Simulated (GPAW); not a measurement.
# A GW run on Cu2O (Cuprite) in GPAW, with inputs changed

A base run on Cu2O (Cuprite), then changed inputs.

Main program and level: GPAW 26.7.0; PBE and many-body steps on it, plane waves.

The database entry behind the starting cell differs from later determinations by our own check (0.1 to 0.3 % short, probably kX units), so it need not match the best structure at ambient conditions.

## (1) The starting structure

Symmetry: Pn-3m, No. 224, cubic system. The conventional cell has a = 4.260 Å, b = 4.260 Å, c = 4.260 Å, α = 90.00°, β = 90.00°, γ = 90.00°. Cu has 2 O at 1.84 Å nearest. O has 4 Cu at 1.84 Å nearest. Farther neighbours and most contacts between anions are not listed.

Structure file:

```cif
data_structure
_symmetry_space_group_name_H-M 'P 1'
_symmetry_Int_Tables_number 1
_cell_length_a 4.2600
_cell_length_b 4.2600
_cell_length_c 4.2600
_cell_angle_alpha 90.000
_cell_angle_beta 90.000
_cell_angle_gamma 90.000
_cell_volume 77.31
loop_
_atom_site_label
_atom_site_type_symbol
_atom_site_fract_x
_atom_site_fract_y
_atom_site_fract_z
_atom_site_occupancy
Cu1 Cu 0.25000 0.25000 0.25000 1
Cu2 Cu 0.25000 0.75000 0.75000 1
Cu3 Cu 0.75000 0.75000 0.25000 1
Cu4 Cu 0.75000 0.25000 0.75000 1
O5 O 0.00000 0.00000 0.00000 1
O6 O 0.50000 0.50000 0.50000 1
```

The cell and positions come from the Crystallography Open Database and are kept as given unless a step says otherwise.

## (2) Base

This step: GPAW 26.7.0; G0W0 on PBE, plane waves, PAW.

G0W0 replaces the xc potential by the self-energy, built once from these orbitals. Only a window of levels is corrected, while the sums run over the empty bands that the input names.

File run.py:

```python
import json
import numpy as np
from gpaw.mpi import world
from gpaw.response.g0w0 import G0W0

gw = G0W0('full.gpw',
    filename='gw',
    kpts=[0],
    bands=(26, 30),
    ecut=90,
    nbands=149,
    integrate_gamma='WS',
    ppa=True)
gw.calculate()
res = {mode: {k: v for k, v in r.items() if k != 'sigma_eskwn'}
       for mode, r in gw.all_results.items()}

if world.rank == 0:
    with open('result.json', 'w') as f:
        json.dump(res, f, default=lambda x: x.tolist())
```

Launch:

```console
$ mpirun -n 8 gpaw python run.py
```

Numbers of over 12 decimals in the logs are rounded to 6 here.

The log of the run:

```text
Using integrator: PointIntegrator
FrequencyGridDescriptor(from 0.000+0.000j to 0.000+27.211j eV, 2 points)
Nonperiodic BCs:  [False False False]
Using integrator: PointIntegrator
FrequencyGridDescriptor(from 0.000+0.000j to 0.000+27.211j eV, 2 points)
Nonperiodic BCs:  [False False False]
  ___  _ _ _
 |   || | | |
 | | || | | |
 |__ ||_____|
 |___|

BZ k-points: Symmetries present (total): 24

  [... matrices ...]
64 k-points: 4 x 4 x 4 Monkhorst-Pack grid + [1/8,1/8,1/8]
10 k-points in the irreducible part of the Brillouin zone
       k-points in crystal coordinates                weights
   0:     0.00000000    0.00000000    0.00000000          1/64
   1:     0.25000000    0.00000000    0.00000000          6/64
   2:     0.25000000    0.25000000    0.00000000         12/64
   3:     0.25000000    0.25000000    0.25000000          8/64
   4:     0.50000000    0.00000000    0.00000000          3/64
   5:     0.50000000    0.25000000    0.00000000         12/64
   6:     0.50000000    0.25000000    0.25000000         12/64
   7:     0.50000000    0.50000000    0.00000000          3/64
   8:     0.50000000    0.50000000    0.25000000          6/64
   9:     0.50000000    0.50000000    0.50000000          1/64

Distributing spins, k-points and bands (1 x 1 x 4) over 8 processes
Number of blocks: 1

Quasi particle states:
k-points (IBZ indices): [0]
Band range: (26, 30)
  [... matrices ...]
Computational parameters:
Plane wave cut-off: 90 eV
Number of bands: 149
Coulomb cutoff: None
Broadening: 0.1 eV

fxc modes: GW
Kernel: RPA
Using Godby-Needs plasmon-pole approximation:
  Fitting energy: i*E0, E0 = 1.000 Hartree
Summing all q:

Calculating screened Coulomb potential
No Coulomb truncation
FrequencyGridDescriptor(from 0.000+0.000j to 0.000+27.211j eV, 2 points)
Removing empty qpoint cache files...

Calculating chi0 body with:
    Ground state adapter containing:
    Number of spins: 1
    Number of kpoints: 64
    Number of irreducible kpoints: 10
    Number of completely occupied states: 28
    Number of partially occupied states: 28
    Occupied states memory: 6.675720 M / cpu

    Linear response parametrization:
    q_c: [0.0, 0.0, 0.0]
    Number of frequency points: 2
    Planewave cutoff: 90.0
    Number of bands: 149
    Number of planewaves: 147
    Broadening (eta): 1e-06
    comm.size: 8
    kncomm.size: 8
    blockcomm.size: 1

    Memory estimate of potentially large arrays:
        chi0_wGG: 0.659454 M / cpu
Integrating chi0 body.

Symmetries of q_c:
    Direct symmetries (Uq -> q): 24
    Indirect symmetries (TUq -> q): 24
In total 48 allowed symmetries.

  [... matrices ...]
10 groups of equivalent kpoints. 84.375% reduction.

Integral kind: response function
Integrating chi0 head and wings.

Symmetries of q_c:
    Direct symmetries (Uq -> q): 24
    Indirect symmetries (TUq -> q): 24
In total 48 allowed symmetries.

  [... matrices ...]
10 groups of equivalent kpoints. 84.375% reduction.

Integral kind: response function wings

Calculating chi0 body with:
    Ground state adapter containing:
    Number of spins: 1
    Number of kpoints: 64
    Number of irreducible kpoints: 10
    Number of completely occupied states: 28
    Number of partially occupied states: 28
    Occupied states memory: 6.675720 M / cpu

[... the further q-points ...]

Results:
f:      Occupation numbers
eps:     KS-eigenvalues [eV]
vxc:     KS vxc [eV]
exx:     Exact exchange [eV]
sigma:   Self-energies [eV]
dsigma:  Self-energy derivatives
Z:       Renormalization factors
qp:      QP-energies [eV]

k-point 0 (0): (0.000, 0.000, 0.000)                GW
band       f     eps     vxc     exx   sigma  dsigma       Z      qp
                                                                   GW
  26   1.000   5.354 -34.692 -41.236   6.315  -0.392   0.719   5.190
  27   1.000   5.354 -34.692 -41.236   6.315  -0.392   0.719   5.190
  28   0.000   5.898 -33.434 -31.332  -1.079  -0.370   0.730   6.644
  29   0.000   6.580 -10.293  -6.943  -3.348  -0.239   0.807   6.581
```

Wall time 56 s (8 MPI ranks of Intel Xeon Platinum 8259CL at 2.50GHz (Skylake/Cascade Lake), shared host); peak memory 2.7 GiB; 7.4 min of CPU time.

This step gave:

| Property | Result |
| --- | --- |
| G0W0 gap on the points computed | 1.391 eV |
| least direct G0W0 gap on the computed points | 1.391 eV |
| Z at the valence top | 0.7185 |
| Z at the conduction bottom | 0.8071 |
| starting gap on the mesh | 0.5438 eV |
| k of the valence top | 0, 0, 0 |
| k of the conduction bottom | 0, 0, 0 |

The gap on the mesh goes from 0.54 eV to 1.39 eV, a correction of +0.85 eV.

## (3) Point outside the list

Edit run.py of step 2 so:

```diff
@@ -7,6 +7,6 @@
     filename='gw',
-    kpts=[0],
+    kpts=[15],
     bands=(26, 30),
-    ecut=90,
-    nbands=149,
+    ecut=120,
+    nbands=230,
     integrate_gamma='WS',
```

Launch:

```console
$ mpirun -n 8 gpaw python run.py
```

The log of the run:

```text
Using integrator: PointIntegrator
FrequencyGridDescriptor(from 0.000+0.000j to 0.000+27.211j eV, 2 points)
Nonperiodic BCs:  [False False False]
Using integrator: PointIntegrator
FrequencyGridDescriptor(from 0.000+0.000j to 0.000+27.211j eV, 2 points)
Nonperiodic BCs:  [False False False]
  ___  _ _ _
 |   || | | |
 | | || | | |
 |__ ||_____|
 |___|

--- the script ended with ---
IndexError: index 15 is out of bounds for axis 0 with size 10
```

The job ended after 13 s (8 MPI ranks; peak memory 1.3 GiB).

The run stopped with an error after 13 s.

The program's words: IndexError: index 15 is out of bounds for axis 0 with size 10

The fault put into this input: point outside the list.

## (4) Side by side

Times are wall times on 8 MPI ranks of Intel Xeon Platinum 8259CL at 2.50GHz (Skylake/Cascade Lake), shared host, good to a factor of about two.

```csv
run,mesh,bands,screening cutoff (eV),DFT gap (eV),gap on the mesh (eV),direct (eV),time
base,4×4×4,149,90,0.544,1.391,1.391,56 s
```

## (5) Summary of results

- base: 1.391 eV
- known limits: not at the basis limit; d shell near the gap, gap tends to lie low; coarse k mesh

**Reading.** Bands and cutoff are finite, so the gap is not at the basis limit. The miss can reach some tenths of an eV and take either sign; the mesh is an error of its own. These stock PAW sets were not made for GW. In the G0W0 run levels were corrected at 1 k point alone, so a gap called «on the mesh» is the least over those, and an edge elsewhere would be missed. The 4×4×4 mesh is coarse for this cell, which bears on the long-range parts of exchange and screening. A d shell, filled or nearly so, lies near the gap. One-shot GW converges very slowly in bands there, not always from below, and on a semilocal start the gap tends to come out low; starts rich in exact exchange can overshoot instead.

[Paths, hosts, dates, memory and timing lines, banners, echoed tables and standing remarks are left out of the program output.]

[Logs are printed without paths, hosts, clocks, repeated set-up lines and the standing remarks that a program may print on its own settings, such as how far it seeks lower states.]

[Runs of the session that timed out or met a known fault of the program may be left out.]

[Hosts, paths, dates, database ids (printed as entryN), source tags and the programs' standing remarks are cut or masked in the printed files.]
